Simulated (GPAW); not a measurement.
# O K-edge XANES of MnO2 (Pyrolusite, P4_2/mnm)

What does one-electron theory with a core hole give for the O K edge of MnO2 (Pyrolusite, P4_2/mnm)?

Calculated with GPAW 26.7.0; X-ray absorption from dipole matrix elements to empty bands, plane-wave PAW PBE.

## (1) Starting point

The structure is tetragonal, space group P4_2/mnm (No. 136). The conventional cell has a = 4.398 Å, b = 4.398 Å, c = 2.873 Å, α = 90.00°, β = 90.00°, γ = 90.00°. Nearest to Mn lie 6 O at 1.88 to 1.90 Å. Nearest to O lie 3 Mn at 1.88 to 1.90 Å. Farther neighbours and most contacts between anions are not listed.

Structure file:

```cif
data_structure
_symmetry_space_group_name_H-M 'P4_2/mnm'
_symmetry_Int_Tables_number 136
_cell_length_a 4.3983
_cell_length_b 4.3983
_cell_length_c 2.8730
_cell_angle_alpha 90.000
_cell_angle_beta 90.000
_cell_angle_gamma 90.000
_cell_volume 55.58
loop_
_atom_site_label
_atom_site_type_symbol
_atom_site_symmetry_multiplicity
_atom_site_Wyckoff_symbol
_atom_site_fract_x
_atom_site_fract_y
_atom_site_fract_z
_atom_site_occupancy
Mn1 Mn 2 a 0.50000 0.50000 0.50000 1
O1 O 4 f 0.80515 0.19485 0.50000 1
```

## (2) Ground state of the crystal

The ground state comes first: it tells whether the system has a gap, which decides how the excited electron is treated.

scf.py

```python
import numpy as np
from ase import Atoms
from ase.parallel import parprint, paropen
from gpaw import GPAW, PW, FermiDirac, Mixer, MixerDif, setup_paths
from gpaw.test import gen
setup_paths.insert(0, '.')
gen('O', name='nch1s', xcname='PBE', corehole=(1, 0, 0), write_xml=True)
from gpaw.mpi import world
world.barrier()

atoms = Atoms('Mn2O4',
    cell=[[4.3983, 0, 0],
     [0, 4.3983, 0],
     [0, 0, 2.873]],
    scaled_positions=[[0.5, 0.5, 0.5],
     [0, 0, 0],
     [0.80515, 0.19485, 0.5],
     [0.69485, 0.69485, 0],
     [0.19485, 0.80515, 0.5],
     [0.30515, 0.30515, 0]],
    magmoms=[4.0, 4.0, 0.0, 0.0, 0.0, 0.0],
    pbc=True)
atoms.calc = calc = GPAW(legacy_gpaw=True, mode=PW(500), xc='PBE', setups={2: 'nch1s'},
    kpts={'size': (6, 6, 9), 'gamma': True}, occupations=FermiDirac(0.05),
    charge=0, mixer=MixerDif(0.05, 8, 50), maxiter=150,
    convergence={'density': 0.0001}, txt='scf.txt')
energy = atoms.get_potential_energy() + calc.get_reference_energy()
ef = calc.get_fermi_level()
out = dict(energy=energy, fermi=ef, forces=atoms.get_forces().tolist(), magmoms=atoms.get_magnetic_moments().tolist())
parprint(f'all-electron energy {energy:.4f} eV, Fermi level {ef:.4f} eV')
ev = np.array([[calc.get_eigenvalues(k, s) for k in range(len(calc.get_ibz_k_points()))] for s in range(calc.get_number_of_spins())])
out['homo'], out['lumo'], out['counts'] = ev[ev < ef].max(), ev[ev > ef].min(), sorted(set((ev < ef).sum((0, 2)).tolist()))
out['filled'] = (ev[:, 0] < ef).sum(1).tolist()
import json
with paropen('out.json', 'w') as f:
    json.dump(out, f)
```

On the command line:

```console
$ OMP_NUM_THREADS=1 mpirun -n 4 gpaw python scf.py
```

Numbers of over 12 decimals in the logs are rounded to 6 here.

The program printed:

```text
Input parameters:
  convergence: {density: 0.0001}
  kpts: {gamma: True,
         size: (6, 6, 9)}
  maxiter: 150
  mixer: {backend: pulay,
          beta: 0.05,
          method: difference,
          nmaxold: 8,
          weight: 50}
  mode: {ecut: 500.0,
         name: pw}
  occupations: {fixmagmom: False,
                name: fermi-dirac,
                width: 0.05}
  setups: {2: nch1s}
  xc: PBE

Initialize ...

[... PAW data sets ...]

Reference energy: -71191.585464  # eV

Spin-polarized calculation.
Initial magnetic moment: 8.000000

[... convergence settings ...]
Symmetries present (total): 4
  [... symmetry matrices ...]

324 k-points: 6 x 6 x 9 Monkhorst-Pack grid + [1/12,1/12,0.000000]
65 k-points in the irreducible part of the Brillouin zone
       k-points in crystal coordinates                weights
   0:     0.00000000    0.00000000    0.00000000          1/324
   1:     0.00000000    0.00000000    0.11111111          2/324
   2:     0.00000000    0.00000000    0.22222222          2/324
   3:     0.00000000    0.00000000    0.33333333          2/324
   4:     0.00000000    0.00000000    0.44444444          2/324
   5:     0.16666667   -0.16666667    0.00000000          2/324
   6:     0.16666667   -0.16666667    0.11111111          4/324
   7:     0.16666667   -0.16666667    0.22222222          4/324
   8:     0.16666667   -0.16666667    0.33333333          4/324
   9:     0.16666667   -0.16666667    0.44444444          4/324
          ...
  64:     0.50000000    0.50000000    0.44444444          2/324

Wave functions: Plane wave expansion
  Cutoff energy: 500.000 eV
  Number of coefficients (min, max): 1388, 1440
  Pulay-stress correction: 0.000000 eV/Ang^3 (de/decut=0.000000)
  Using FFTW library
  Wavefunction extrapolation:
    Improved wavefunction reuse through dual PAW basis

Occupation numbers: Fermi-Dirac:
  width: 0.0500  # eV

Eigensolver
   Davidson(niter=2)

Densities:
  Coarse grid: 24*24*15 grid
  Fine grid: 48*48*30 grid
  Total Charge: 0.000000

Density mixing:
  Method: difference
  Backend: pulay
  Linear mixing parameter: 0.05
  old densities: 8
  Width of damping distribution: 1.1
  Damping of long wavelength oscillations: 50

[... Hamiltonian set-up ...]
Number of atoms: 6
Number of atomic orbitals: 42
Number of bands in calculation: 42
Number of valence electrons: 54
Bands to converge: occupied

... initialized

Initializing position-dependent things.

Density initialized from atomic densities
Creating initial wave functions:
  42 bands from LCAO basis set

Positions:
   0 Mn     2.199150    2.199150    1.436500    ( 0.0000,  0.0000,  4.0000)
   1 Mn     0.000000    0.000000    0.000000    ( 0.0000,  0.0000,  4.0000)
   2 O      3.541291    0.857009    1.436500    ( 0.0000,  0.0000,  0.0000)
   3 O      3.056159    3.056159    0.000000    ( 0.0000,  0.0000,  0.0000)
   4 O      0.857009    3.541291    1.436500    ( 0.0000,  0.0000,  0.0000)
   5 O      1.342141    1.342141    0.000000    ( 0.0000,  0.0000,  0.0000)

Unit cell:
           periodic     x           y           z      points  spacing
  1. axis:    yes    4.398300    0.000000    0.000000    24     0.1833
  2. axis:    yes    0.000000    4.398300    0.000000    24     0.1833
  3. axis:    yes    0.000000    0.000000    2.873000    15     0.1915

  Lengths:   4.398300   4.398300   2.873000
  Angles:   90.000000  90.000000  90.000000

Effective grid spacing dv^(1/3) = 0.1860

iter:   1   -53.078368                   +8.0040
iter:   2   -51.435202   -1.24  -1.07    +6.6012
iter:   3   -48.274433   -1.05  -1.13    +5.9951
iter:   4   -48.343812   -2.47  -1.53    +6.0906
iter:   5   -48.741769   -2.32  -1.54    +6.0531
iter:   6   -48.584235   -2.50  -1.52    +5.8144
iter:   7   -48.024509   -1.96  -1.59    +5.7090
iter:   8   -48.014590   -2.87  -2.02    +5.6303
iter:   9   -47.732280   -2.61  -1.99    +5.2683
iter:  10   -48.079115   -2.37  -2.39    +5.9491
iter:  11   -48.093249   -2.51  -2.42    +6.2255
iter:  12   -48.073216c  -3.65  -2.36    +6.0541
iter:  13   -48.071544c  -4.49  -2.77    +6.0163
iter:  14   -48.070175c  -4.21  -3.05    +5.9990
iter:  15   -48.069081c  -4.97  -3.06    +6.0100
iter:  16   -48.070211c  -3.97  -3.13    +5.9877
iter:  17   -48.070242c  -5.94  -3.64    +5.9917
iter:  18   -48.070696c  -4.85  -3.68    +5.9918
[...]
iter:  27   -48.070233c  -6.10  -3.62    +5.9915
iter:  28   -48.070231c  -7.27  -3.97    +5.9915
iter:  29   -48.070235c  -6.85  -3.82    +5.9916
iter:  30   -48.070232c  -7.40  -4.01c   +5.9914
iter:  31   -48.070256c  -6.60  -4.08c   +5.9922
iter:  32   -48.070239c  -6.87  -4.26c   +5.9925
iter:  33   -48.070243c  -7.58c -4.39c   +5.9923

Converged after 33 iterations.

Dipole moment: (0.000000, -0.000000, -0.000000) |e|*Ang

Total magnetic moment: (0.000000, 0.000000, 5.992339)
Local magnetic moments:
   0 Mn ( 0.000000,  0.000000,  2.684387)
   1 Mn ( 0.000000,  0.000000,  2.684516)
   2 O  ( 0.000000,  0.000000,  0.073150)
   3 O  ( 0.000000,  0.000000,  0.073183)
   4 O  ( 0.000000,  0.000000,  0.073150)
   5 O  ( 0.000000,  0.000000,  0.073183)

Energy contributions relative to reference atoms: (reference = -71191.585464)

Kinetic:        +33.621670
Potential:      -35.159200
External:        +0.000000
XC:             -46.886587
Entropy (-ST):   -0.003067
Local:           +0.355408
SIC:             +0.000000
--------------------------
Free energy:    -48.071776
Extrapolated:   -48.070243

Spin contamination: 0.078731 electrons
Showing only first 2 kpts
                      Up                     Down
 Kpt  Band  Eigenvalues  Occupancy  Eigenvalues  Occupancy
  0    25      4.63715    1.00000      6.86504    0.00050
  0    26      5.10347    1.00000      6.98801    0.00004
  0    27      5.10355    1.00000      6.98940    0.00004
  0    28      5.65276    1.00000      7.18066    0.00000

  1    25      4.69208    1.00000      6.93383    0.00013
  1    26      5.35278    1.00000      7.07405    0.00001
  1    27      5.35312    1.00000      7.29755    0.00000
  1    28      5.49461    1.00000      7.29874    0.00000

Fermi level: 6.48508

No gap
No difference between direct/indirect transitions

Forces in eV/Ang:
  0 Mn   -0.00000    0.00000    0.00000
  1 Mn    0.00000   -0.00000    0.00000
  2 O    -0.06760    0.06760    0.00000
  3 O     0.06844    0.06844    0.00000
  4 O     0.06760   -0.06760    0.00000
  5 O    -0.06844   -0.06844    0.00000
Scalar-relativistic atomic PBE calculation for O (Oxygen, Z=8)
Core hole in 1s state (1s occupation: 2.0)
300 radial gridpoints.
|------------------------------------------------|
|------------------------------------------------|
[... the atom generator's iteration count ...]

Energy contributions:
-------------------------
Kinetic:      +74.889487
XC:            -8.275248
Potential:   -141.614183
-------------------------
Total:        -74.999944

state      eigenvalue         ekin         rmax
-----------------------------------------------
1s^2.0 :   -18.913699    29.145489        0.129
2s^2.0 :    -0.880545     3.220963        0.871
2p^4.0 :    -0.331818     2.539146        0.819
-----------------------------------------------
(units: Bohr and Hartree)

Generating PAW setup
Kinetic energy of the core from tauc = 58.337696
Cutoffs:
rc(s)=1.300
rc(p)=1.130
rc(d)=1.170
rc(vbar)=1.300
rc(comp)=1.260
rc(nct)=1.300

Kinetic energy of the core states: 58.290978
Charge: 0.0
Core electrons: 2.0
Valence electrons: 6.0
Pseudo-core charge: 0.000736
Shape function alpha=6.299
Pseudo-electron charge 5.680117
state    eigenvalue         norm
--------------------------------
2s(2) :    -0.880545     1.081993
*s    :     0.119455
2p(4) :    -0.331818     0.878848
*p    :     0.668182
*d    :     0.000000
--------------------------------

Diagonalizing with gridspacing h=0.050

state   all-electron     PAW
-------------------------------
2s:      -0.880545    -0.881653
2p:      -0.331818    -0.335594
*d:                    0.049820
*f:                    0.077145
-------------------------------
all-electron energy -71239.6557 eV, Fermi level 6.4851 eV
```

It took 75 s on 4 MPI ranks of Arm Neoverse V2, shared host; peak memory 0.26 GiB; 4.9 min of CPU time.

The mesh shows no gap, so the system is treated as a metal and the core electron is put at the Fermi level (neutral cell).

Site moments (μB): 2.68, 2.69, 0.07, 0.07, 0.07, 0.07.

## (3) Supercell without a hole, the energy reference

The photon energy needs a difference of total energies, so the cell and mesh of the coming hole run are first run without a hole.

scf.py: that of step 2 with these lines changed.

```diff
@@ -10,16 +10,34 @@
 
-atoms = Atoms('Mn2O4',
-    cell=[[4.3983, 0, 0],
-     [0, 4.3983, 0],
-     [0, 0, 2.873]],
-    scaled_positions=[[0.5, 0.5, 0.5],
+atoms = Atoms('Mn8O16',
+    cell=[[-4.3983, 4.3983, 0],
+     [-4.3983, -4.3983, 0],
+     [4.3983, 0, 5.746]],
+    scaled_positions=[[0.125, 0.625, 0.25],
+     [0.625, 0.125, 0.25],
+     [0.375, 0.875, 0.75],
+     [0.875, 0.375, 0.75],
      [0, 0, 0],
-     [0.80515, 0.19485, 0.5],
-     [0.69485, 0.69485, 0],
-     [0.19485, 0.80515, 0.5],
-     [0.30515, 0.30515, 0]],
-    magmoms=[4.0, 4.0, 0.0, 0.0, 0.0, 0.0],
+     [0.5, 0.5, 0],
+     [0.25, 0.25, 0.5],
+     [0.75, 0.75, 0.5],
+     [0.81985, 0.625, 0.25],
+     [0.31985, 0.125, 0.25],
+     [0.06985, 0.875, 0.75],
+     [0.56985, 0.375, 0.75],
+     [0, 0.30515, 0],
+     [0.5, 0.80515, 0],
+     [0.25, 0.55515, 0.5],
+     [0.75, 0.05515, 0.5],
+     [0.43015, 0.625, 0.25],
+     [0.93015, 0.125, 0.25],
+     [0.68015, 0.875, 0.75],
+     [0.18015, 0.375, 0.75],
+     [0, 0.69485, 0],
+     [0.5, 0.19485, 0],
+     [0.25, 0.94485, 0.5],
+     [0.75, 0.44485, 0.5]],
+    magmoms=[4.0, 4.0, 4.0, 4.0, 4.0, 4.0, 4.0, 4.0, 0.0, 0.0, 0.0, 0.0, 0.0, 0.0, 0.0, 0.0, 0.0, 0.0, 0.0, 0.0, 0.0, 0.0, 0.0, 0.0],
     pbc=True)
-atoms.calc = calc = GPAW(legacy_gpaw=True, mode=PW(500), xc='PBE', setups={2: 'nch1s'},
-    kpts={'size': (6, 6, 9), 'gamma': True}, occupations=FermiDirac(0.05),
+atoms.calc = calc = GPAW(legacy_gpaw=True, mode=PW(500), xc='PBE', setups={8: 'nch1s'},
+    kpts={'size': (3, 3, 3), 'gamma': True}, occupations=FermiDirac(0.1),
     charge=0, mixer=MixerDif(0.05, 8, 50), maxiter=150,
```

The program printed:

```text
Input parameters:
  convergence: {density: 0.0001}
  kpts: {gamma: True,
         size: (3, 3, 3)}
  maxiter: 150
  mixer: {backend: pulay,
          beta: 0.05,
          method: difference,
          nmaxold: 8,
          weight: 50}
  mode: {ecut: 500.0,
         name: pw}
  occupations: {fixmagmom: False,
                name: fermi-dirac,
                width: 0.1}
  setups: {8: nch1s}
  xc: PBE

Initialize ...

[...]
warnings.warn('Using symmetrized grid: ({},{},{}).\n'.format(*N_c))
<dir> UserWarning: Using symmetrized grid: (35,40,40).

  warnings.warn('Using symmetrized grid: ({},{},{}).\n'.format(*N_c))
<dir> UserWarning: Initial realspace grid (35,35,40) inconsistent with symmetries.
  warnings.warn(
<dir> UserWarning: Using symmetrized grid: (35,40,40).

  warnings.warn('Using symmetrized grid: ({},{},{}).\n'.format(*N_c))
all-electron energy -284958.5770 eV, Fermi level 6.5106 eV
[key lines of the parts left out:]
Converged after 20 iterations.
Dipole moment: (-0.000000, 0.000000, 0.000000) |e|*Ang
Free energy:   -192.303684
Fermi level: 6.51062
```

It took 4.4 min on 4 MPI ranks; peak memory 0.53 GiB; 17 min of CPU time.

Reference energy: -284958.577 eV with the cores included.

(Continued in part 2 of 2.)

[Banner, clock and machine lines of the logs are left out without a mark of their own.]

[Logs are printed without paths, hosts, clocks, repeated set-up lines and the standing remarks that a program may print on its own settings, such as how far it seeks lower states.]

[Hosts, paths, dates, database ids (printed as entryN), source tags and the programs' standing remarks are cut or masked in the printed files.]

[Lists of maxima count a maximum above −3 eV only where it reaches 4 % of the highest in the window and stands out from its surroundings by 2 % of it (1.5 % where it reaches 55 %); shoulders and weaker maxima are passed over, and of the rest the first, up to two pre-edge ones and the few strongest are named.]
